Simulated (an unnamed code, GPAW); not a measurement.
## Energy-loss spectra of Mg3Te2 (model structure) at finite momentum

Aim: the loss function of Mg3Te2 (model structure) against energy and momentum transfer, as electron energy-loss or inelastic X-ray scattering sees it. The cell was made here by substitution or stacking, whether or not such a phase is known. It was built so: All Ni replaced by Mg and Se replaced by Te in the R32 structure of Ni3Se2. The cell is first relaxed with the unnamed code.

Calculated with GPAW 26.7.0; DFT, revPBE, plane-wave PAW (GPAW data sets), scalar-relativistic, RPA, finite momentum transfer.

## Step 1: The starting structure

Symmetry: R32, No. 155, trigonal system. Conventional cell: a = 6.802 Å, b = 6.802 Å, c = 8.189 Å, α = 90.00°, β = 90.00°, γ = 120.00°. Te has 6 Mg at 2.66 to 2.69 Å nearest. Mg has 4 Te at 2.66 to 2.69 Å and 4 Mg at 2.90 to 2.95 Å nearest. All Ni replaced by Mg and Se replaced by Te in the R32 structure of Ni3Se2. Farther neighbours and most contacts between anions are not listed.

## Step 2: Relaxation

Spectra hang on bond lengths, so the cell is first brought to its minimum.

This step: DFT, revPBE, plane-wave PAW, default files, scalar-relativistic, relaxation (unnamed code).

input.yaml

```yaml
crystal:
  lattice:
    - [3.4008450593, 1.9634788104, 2.72965726]
    - [-3.4008450593, 1.9634788104, 2.72965726]
    - [0.0, -3.9269576209, 2.72965726]
  atoms:
    - { symbol: Te, position: [0.75, 0.75, 0.75] }
    - { symbol: Te, position: [0.25, 0.25, 0.25] }
    - { symbol: Mg, position: [0.25, 0.75, 0.5] }
    - { symbol: Mg, position: [0.75, 0.5, 0.25] }
    - { symbol: Mg, position: [0.5, 0.25, 0.75] }
kpoints:
  mp_grid: { grid: [5, 5, 5] }
scf:
  occupations: { method: fermi_dirac, width: 0.05 }
hamiltonian:
  xc: revpbe
output:
  forces: true
  stress: true
relax:
  f_tol: 0.02
  max_steps: 50
  cell: {}
```

The run is started by

```sh
dft run input.yaml --threads 1 --pin off --max-ram 4096MiB --backend cpu --events-out ev --progress --plain --runs-dir out
```

Numbers of over 12 decimals in the logs are rounded to 6 here.

What it wrote:

```text
Engine: dft, aarch64-unknown-linux-gnu
Pseudopotentials: kind: paw
Pseudopotential: Te, paw, valence charge 16, recommended cutoff 420 eV (normal), Te.paw
Pseudopotential: Mg, paw, valence charge 10, recommended cutoff 420 eV (normal), Mg.paw
Functional definition: revPBE
  parameter kappa = 1.245
  parameter beta = 0.066725
  exchange = pbe_x(kappa = kappa, mu = beta*pi^2/3)
[...]
cell:  # Å, volume = 163.3778 Å³
    - [3.713903, 2.144223, 3.419333]
    - [-3.713903, 2.144223, 3.419333]
    - [-2.1444366594594676e-17, -4.288446, 3.419333]
  atoms:
    - { symbol: Te, position: [0.728298, 0.728298, 0.728298] }
    - { symbol: Te, position: [0.271702, 0.271702, 0.271702] }
    - { symbol: Mg, position: [0.234685, 0.765315, 0.5] }
    - { symbol: Mg, position: [0.765315, 0.500000, 0.234685] }
    - { symbol: Mg, position: [0.500000, 0.234685, 0.765315] }
[key lines of the parts left out:]
SCF converged after 7 iterations
Free energy (F): -19751.527551 eV
Fermi energy:    6.490913 eV
P = ⅓ Tr σ = 0.0009 GPa (0.009 kbar)
```

Wall time 89 s (1 thread of Arm Neoverse V2, shared host); peak memory 0.39 GiB.

Step by step:

| step | energy less that of the first step (eV) | largest force component (eV/Å) | pressure (GPa) | volume (Å³) |
| --- | --- | --- | --- | --- |
| 1 | 0.0000 | 1.8077 | 21.88 | 109.36 |
| 2 | -1.6604 | 0.3145 | 9.58 | 125.44 |
| 3 | -2.2679 | 0.0792 | 3.85 | 140.86 |
| 4 | -2.4512 | 0.0290 | 0.76 | 154.31 |
| 5 | -2.4617 | 0.0225 | 0.02 | 158.24 |
| 6 | -2.4621 | 0.0115 | -0.03 | 158.41 |
| 7 | -2.4624 | 0.0011 | 0.00 | 158.26 |
| 8* | -2.5043 | 0.0005 | 0.54 | 158.26 |
| 9 | -2.5181 | 0.0330 | 0.25 | 161.12 |
| 10 | -2.5262 | 0.0341 | -0.10 | 163.56 |
| 11 | -2.5274 | 0.0091 | -0.05 | 163.93 |
| 12 | -2.5277 | 0.0016 | 0.00 | 163.38 |
| 13* | -2.5281 | 0.0015 | 0.00 | 163.38 |

Relaxation steps marked * repeat the geometry before them on a plane-wave basis chosen anew for their cell, so energy and pressure can jump there.

The run keeps the 6 symmetry operations that it works with, so distortions that break them were not tested.

| cell as run | before | after | change |
| --- | --- | --- | --- |
| a (Å) | 4.782 | 5.485 | +14.7 % |
| b (Å) | 4.782 | 5.485 | +14.7 % |
| c (Å) | 4.782 | 5.485 | +14.7 % |
| α (°) | 90.65 | 85.24 | -6.0 % |
| β (°) | 90.65 | 85.24 | -6.0 % |
| γ (°) | 90.65 | 85.24 | -6.0 % |
| volume (Å³/atom) | 21.87 | 32.68 | +49.4 % |

The atoms that moved most (Å, as changes of fractional coordinates times the final cell):

| atom | dx | dy | dz | length |
| --- | --- | --- | --- | --- |
| Te2 | 0.000 | 0.000 | 0.223 | 0.223 |
| Te1 | 0.000 | 0.000 | -0.223 | 0.223 |
| Mg4 | 0.057 | 0.099 | 0.000 | 0.114 |
| Mg5 | 0.057 | -0.099 | 0.000 | 0.114 |
| Mg3 | -0.114 | 0.000 | 0.000 | 0.114 |

The relaxed structure:

```
Te Mg
1.0
     3.71390    2.14422    3.41933
    -3.71390    2.14422    3.41933
     0.00000   -4.28845    3.41933
Te Mg
2 3
Direct
  0.72830 0.72830 0.72830
  0.27170 0.27170 0.27170
  0.23468 0.76532 0.50000
  0.76532 0.50000 0.23468
  0.50000 0.23468 0.76532
```

The relaxation ends with a largest force component of 0.0015 eV/Å and a pressure of 0.00 GPa.

## Step 3: Ground state

First the ground state: is it a metal or has it a gap?

This step: DFT, revPBE, plane-wave PAW (GPAW data sets), scalar-relativistic, ground state (GPAW 26.7.0).

gs.py

```python
from ase import Atoms
from ase.dft.bandgap import bandgap
from gpaw import GPAW, PW, FermiDirac

atoms = Atoms(['Te', 'Te', 'Mg', 'Mg', 'Mg'],
              cell=[[3.713902877714, 2.144222826166, 3.419333338083],
                    [-3.713902877714, 2.144222826166, 3.419333338083],
                    [0.000000000000, -4.288445652411, 3.419333338033]],
              scaled_positions=[[0.728297599300, 0.728297599300, 0.728297599300],
                                [0.271702400700, 0.271702400700, 0.271702400700],
                                [0.234684733600, 0.765315266400, 0.500000000000],
                                [0.765315266400, 0.500000000000, 0.234684733600],
                                [0.500000000000, 0.234684733600, 0.765315266400]],
              pbc=[True, True, True])
atoms.calc = GPAW(mode=PW(450), xc='revPBE', kpts={'size': (4, 4, 4), 'gamma': True},
                  occupations=FermiDirac(0.05), maxiter=150, txt='gs.txt')
print('energy (eV)', atoms.get_potential_energy())
print('Fermi level (eV)', atoms.calc.get_fermi_level())
print('valence electrons', atoms.calc.get_number_of_electrons())
print('gap (eV)', bandgap(atoms.calc, output=None)[0])
print('direct gap (eV)', bandgap(atoms.calc, direct=True, output=None)[0])
atoms.calc.write('gs.gpw')
```

The run is started by

```sh
OMP_NUM_THREADS=1 python gs.py
```

What it wrote:

```text
__  _  _
 | _ |_)|_||  |
 |__||  | ||/\| - 26.7.0

Versions:
  Python: 3.12.14
  ASE:    3.29.0
  Numpy:  2.5.5
  Scipy:  1.18.1
  Libxc:  7.0.0

Input parameters:
  mode=PW(ecut=450.000000),
  kpts=MonkhorstPack(size=(4, 4, 4), gamma=True),
  maxiter=150,
  occupations=Occupations(name='fermi-dirac', width=0.05, fixmagmom=False),
  xc=XC(name='revPBE')

Diagonalizing LCAO Hamiltonian
Converting LCAO to pw mode

[...]
| band index |      eig [eV] | occ [0-2] |
|          0 |       -73.301 |     2.000 |
|        ... |               |           |
|         15 |        -0.380 |     2.000 |
|         16 |        -0.189 |     2.000 |
[...]
|         28 |         8.220 |     0.000 |
|         29 |         8.220 |     0.000 |

No gap
No difference between direct/indirect transitions

--- standard output ---
energy (eV) -11.583155
Fermi level (eV) 4.269260
valence electrons 42.0
gap (eV) 0.0
direct gap (eV) 0.0
[key lines of the parts left out:]
Converged in 10 steps
Free energy:     -11.597717
dipole moment: (-0.000000, 0.000000, -0.000290)  # |e|*Ang
```

This step gave:

| Property | Result |
| --- | --- |
| energy | -11.58 eV |
| Fermi energy | 4.269 eV |
| electrons | 42 |

There are states at the Fermi level within the smearing, so the occupations stay smeared.

## Step 4: Bands for the response

The response needs many more empty bands than the density does.

This step: DFT, revPBE, plane-wave PAW (GPAW data sets), scalar-relativistic, bands at fixed density (GPAW 26.7.0).

nscf.py

```python
from ase.dft.bandgap import bandgap
from gpaw import GPAW, FermiDirac

calc = GPAW('gs.gpw').fixed_density(kpts={'size': (6, 6, 6), 'gamma': True}, nbands=79, convergence={'bands': 73},
                                    occupations=FermiDirac(0.05), txt='nscf.txt')
print('gap (eV)', bandgap(calc, output=None)[0])
print('direct gap (eV)', bandgap(calc, direct=True, output=None)[0])
print('top band over the Fermi level (eV)', min(calc.get_eigenvalues(kpt=k)[72] for k in range(len(calc.get_ibz_k_points()))) - calc.get_fermi_level())
calc.write('full.gpw', mode='all')
```

The run is started by

```sh
OMP_NUM_THREADS=1 python nscf.py
```

What it wrote:

```text
Diagonalizing LCAO Hamiltonian
Converting LCAO to pw mode
convergence criteria:
- Maximum integral of absolute [eigenst]ate change: 4e-08 eV^2 / valence electron
maximum number of iterations: 150

SCF iterations
|iter     |      energy | eigst |  dens |
|iter:   1||             | +3.55 |       |
|iter:   2||             | +2.74 |       |
|iter:   3||             | +2.07 |       |
[...]
|iter:  27||             | -6.69 |       |
|iter:  28||             | -7.15 |       |
|iter:  29||             | -7.51c|       |
SCF steps: 29
  __  _  _
 | _ |_)|_||  |
 |__||  | ||/\| - 26.7.0

Versions:
  Python: 3.12.14
  ASE:    3.29.0
  Numpy:  2.5.5
  Scipy:  1.18.1
  Libxc:  7.0.0

Input parameters:
  mode=PW(ecut=450.000000),
  convergence={'bands': 73},
  gpts=array([27, 27, 27]),
  kpts=MonkhorstPack(size=(6, 6, 6), gamma=True),
  maxiter=150,
  nbands=79,
  occupations=Occupations(name='fermi-dirac', width=0.05, fixmagmom=False),
  parallel={},
  xc=XC(name='revPBE')

--- standard output ---
gap (eV) 0.0
direct gap (eV) 0.0
top band over the Fermi level (eV) 19.996741
```

## Step 5: Loss at finite momentum

At finite momentum transfer the loss function −Im 1/ε shows plasmons and single-particle transitions.

This step: DFT, revPBE, plane-wave PAW (GPAW data sets), scalar-relativistic, RPA, finite momentum transfer (GPAW 26.7.0).

eels.py

```python
import numpy as np
from gpaw.response.df import DielectricFunction

df = DielectricFunction('full.gpw', frequencies={'type': 'nonlinear', 'domega0': 0.03, 'omega2': 8},
                        ecut=30,
                        eta=0.05,
                        nbands=73,
                        txt='df.txt')
for i, q_c in enumerate([[0.1666666667, 0.1666666667, 0.0000000000], [0.3333333333, 0.3333333333, 0.0000000000], [0.5000000000, 0.5000000000, 0.0000000000]]):
    df.get_eels_spectrum(xc='RPA', q_c=np.array(q_c), filename=f'eels_{i}.csv')
```

The run is started by

```sh
OMP_NUM_THREADS=1 python eels.py
```

What it wrote:

```text
Using integrator: PointIntegrator
NonLinearFrequencyDescriptor(from 0.000 to 100.485 eV, 541 points)
Nonperiodic BCs:  [False False False]
Using integrator: PointIntegrator
NonLinearFrequencyDescriptor(from 0.000 to 100.485 eV, 541 points)
Nonperiodic BCs:  [False False False]
Using integrator: PointIntegrator

Calculating chi0 body with:
    Ground state adapter containing:
    Number of spins: 1
    Number of kpoints: 216
    Number of irreducible kpoints: 32
    Number of completely occupied states: 20
    Number of partially occupied states: 23

    Linear response parametrization:
    q_c: [0.1666666667, 0.1666666667, 0.0]
    Number of frequency points: 541
    Planewave cutoff: 30.0
    Number of bands: 73
    Number of planewaves: 62
    Broadening (eta): 0.05

Integrating chi0 body.

Symmetries of q_c:
    Direct symmetries (Uq -> q): 1
    Indirect symmetries (TUq -> q): 1
In total 2 allowed symmetries.

126 groups of equivalent kpoints. 41.666667% reduction.

Integral kind: spectral function
```

Numbers from this step:

* centre of weight of the strongest loss peak in the window: 12.41 eV

The momentum lies along (0.00, 0.62, 0.78); shown as far as the bands summed reach, 20 eV; sum at mesh points, not converged in k. Table of loss function −Im 1/ε(q,E) by energy loss; read off at these points:

| energy loss (eV) | q = 0.26 Å⁻¹ | q = 0.52 Å⁻¹ | q = 0.78 Å⁻¹ |
| --- | --- | --- | --- |
| 0.00 | 0 | 0 | 0 |
| 0.50 | 0.0180 | 0.0251 | 0.0473 |
| 1.00 | 0.0447 | 0.0616 | 0.0573 |
| 1.50 | 0.0653 | 0.0767 | 0.0818 |
| 2.00 | 0.137 | 0.112 | 0.0722 |
| 2.50 | 0.283 | 0.141 | 0.0773 |
| 2.66 | 0.346 | 0.141 | 0.0546 |
| 3.00 | 0.145 | 0.118 | 0.0499 |
| 3.50 | 0.112 | 0.0868 | 0.0651 |
| 4.00 | 0.146 | 0.110 | 0.0845 |
| 4.50 | 0.171 | 0.141 | 0.0824 |
| 5.00 | 0.168 | 0.134 | 0.0862 |
| 5.50 | 0.176 | 0.140 | 0.136 |
| 6.00 | 0.244 | 0.204 | 0.175 |
| 6.50 | 0.298 | 0.296 | 0.227 |
| 7.00 | 0.305 | 0.305 | 0.309 |
| 7.50 | 0.335 | 0.367 | 0.343 |
| 8.00 | 0.384 | 0.365 | 0.361 |
| 8.50 | 0.470 | 0.455 | 0.381 |
| 9.00 | 0.586 | 0.548 | 0.441 |
| 9.50 | 0.745 | 0.581 | 0.543 |
| 10.00 | 1.02 | 0.775 | 0.533 |
| 10.50 | 1.28 | 1.02 | 0.815 |
| 11.00 | 1.73 | 1.31 | 0.903 |
| 11.50 | 2.11 | 1.59 | 1.02 |
| 12.00 | 2.24 | 1.61 | 0.907 |
| 12.34 | 2.37 | 1.62 | 0.902 |
| 12.50 | 2.23 | 1.55 | 0.900 |
| 13.00 | 2.20 | 1.58 | 0.990 |
| 13.50 | 1.83 | 1.57 | 1.11 |
| 13.69 | 1.81 | 1.70 | 1.15 |
| 14.00 | 1.54 | 1.54 | 1.15 |
| 14.50 | 1.33 | 1.37 | 1.17 |
| 15.00 | 1.13 | 1.20 | 1.15 |
| 15.50 | 1.04 | 1.18 | 1.21 |
| 16.00 | 0.932 | 1.17 | 1.38 |
| 16.23 | 0.957 | 1.28 | 1.45 |
| 16.50 | 0.857 | 1.16 | 1.43 |
| 17.00 | 0.748 | 0.940 | 1.32 |
| 17.50 | 0.666 | 0.897 | 1.18 |
| 18.00 | 0.597 | 0.808 | 1.10 |
| 18.50 | 0.570 | 0.711 | 0.981 |
| 19.00 | 0.527 | 0.647 | 0.851 |
| 19.50 | 0.511 | 0.587 | 0.725 |

The loss function −Im 1/ε(q,E) (q = 0.26 Å⁻¹) has its highest peak at 12.3 eV.

## Step 6: Loss with ALDA

The adiabatic LDA kernel adds short-range exchange and correlation to the response; in crystals it binds no excitons.

This step: DFT, revPBE, plane-wave PAW (GPAW data sets), scalar-relativistic, linear-response TDDFT with the ALDA kernel, finite momentum transfer (GPAW 26.7.0).

eels.py

```python
import numpy as np
from gpaw.response.df import DielectricFunction

df = DielectricFunction('full.gpw', frequencies={'type': 'nonlinear', 'domega0': 0.03, 'omega2': 8},
                        ecut=30,
                        eta=0.05,
                        nbands=73,
                        txt='df.txt')
for i, q_c in enumerate([[0.0000000000, 0.3333333333, 0.0000000000], [0.0000000000, 0.5000000000, 0.0000000000]]):
    df.get_eels_spectrum(xc='ALDA', q_c=np.array(q_c), filename=f'eels_{i}.csv')
```

The run is started by

```sh
OMP_NUM_THREADS=1 python eels.py
```

What it wrote:

```text
Using integrator: PointIntegrator
NonLinearFrequencyDescriptor(from 0.000 to 100.485 eV, 541 points)
Nonperiodic BCs:  [False False False]
Using integrator: PointIntegrator
NonLinearFrequencyDescriptor(from 0.000 to 100.485 eV, 541 points)
Nonperiodic BCs:  [False False False]
Using integrator: PointIntegrator

Calculating chi0 body with:
    Ground state adapter containing:
    Number of spins: 1
    Number of kpoints: 216
    Number of irreducible kpoints: 32
    Number of completely occupied states: 20
    Number of partially occupied states: 23

    Linear response parametrization:
    q_c: [0.0, 0.3333333333, 0.0]
    Number of frequency points: 541
    Planewave cutoff: 30.0
    Number of bands: 73
    Number of planewaves: 65
    Broadening (eta): 0.05

Integrating chi0 body.

Symmetries of q_c:
    Direct symmetries (Uq -> q): 1
    Indirect symmetries (TUq -> q): 1
In total 2 allowed symmetries.

126 groups of equivalent kpoints. 41.666667% reduction.

Integral kind: spectral function
```

Read-outs, printed or worked out from the files:

* centre of weight of the strongest loss peak in the window: 12.95 eV

The momentum lies along (-0.73, 0.42, 0.53); shown as far as the bands summed reach, 20 eV; sum at mesh points, not converged in k. Table of loss function −Im 1/ε(q,E) by energy loss; read off at these points:

| energy loss (eV) | q = 0.38 Å⁻¹ | q = 0.58 Å⁻¹ |
| --- | --- | --- |
| 0.00 | 0 | 0 |
| 0.50 | 0.0294 | 0.0461 |
| 1.00 | 0.0793 | 0.0530 |
| 1.50 | 0.0668 | 0.114 |
| 2.00 | 0.137 | 0.0961 |
| 2.50 | 0.149 | 0.0959 |
| 3.00 | 0.117 | 0.0936 |
| 3.50 | 0.113 | 0.116 |
| 4.00 | 0.131 | 0.147 |
| 4.50 | 0.145 | 0.165 |
| 5.00 | 0.168 | 0.130 |
| 5.50 | 0.172 | 0.171 |
| 6.00 | 0.240 | 0.250 |
| 6.50 | 0.284 | 0.237 |
| 7.00 | 0.317 | 0.303 |
| 7.50 | 0.370 | 0.419 |
| 8.00 | 0.394 | 0.392 |
| 8.50 | 0.461 | 0.520 |
| 9.00 | 0.553 | 0.544 |
| 9.50 | 0.600 | 0.615 |
| 10.00 | 0.822 | 0.726 |
| 10.50 | 1.16 | 0.992 |
| 11.00 | 1.44 | 1.10 |
| 11.50 | 1.90 | 1.55 |
| 12.00 | 2.07 | 1.59 |
| 12.50 | 2.06 | 1.61 |
| 12.83 | 2.22 | 1.70 |
| 13.00 | 2.07 | 1.78 |
| 13.08 | 2.11 | 1.84 |
| 13.50 | 1.98 | 1.71 |
| 14.00 | 1.84 | 1.76 |
| 14.50 | 1.50 | 1.57 |
| 15.00 | 1.44 | 1.56 |
| 15.50 | 1.24 | 1.41 |
| 16.00 | 1.15 | 1.39 |
| 16.50 | 0.957 | 1.08 |
| 17.00 | 0.845 | 0.967 |
| 17.50 | 0.763 | 0.902 |
| 18.00 | 0.722 | 0.850 |
| 18.50 | 0.609 | 0.732 |
| 19.00 | 0.597 | 0.644 |
| 19.50 | 0.531 | 0.556 |

The loss function −Im 1/ε(q,E) (q = 0.38 Å⁻¹) has its highest peak at 12.8 eV.

## Step 7: Outcome

| Item | Value |
| --- | --- |
| centre of weight of the strongest loss peak in the window (loss at finite momentum, q = 0.26 per Å) | 12.4 eV |
| centre of weight of the strongest loss peak in the window (loss with ALDA, q = 0.38 per Å) | 13.0 eV |

At q = 0.26 Å⁻¹ the loss function has distinct maxima near 2.7 eV, 11.7 eV, 12.3 eV and 13.0 eV. Loss at finite momentum: the centre of weight of the main loss peak, taken over the points above half height, moves from 12.4 eV at q = 0.26 Å⁻¹ to 15.3 eV at 0.78 Å⁻¹. Heights and fine structure depend on the k-mesh and the broadening typed. Spin-orbit coupling is left out although heavy atoms are present. The window ends at 20 eV, and stronger loss can lie above it. 

[Machine, clock and banner lines and Python warnings are left out of the logs.]

[Logs are printed without paths, hosts, clocks, repeated set-up lines and the standing remarks that a program may print on its own settings, such as how far it seeks lower states.]

[Hosts, paths, dates, database ids (printed as entryN), source tags and the programs' standing remarks are cut or masked in the printed files.]
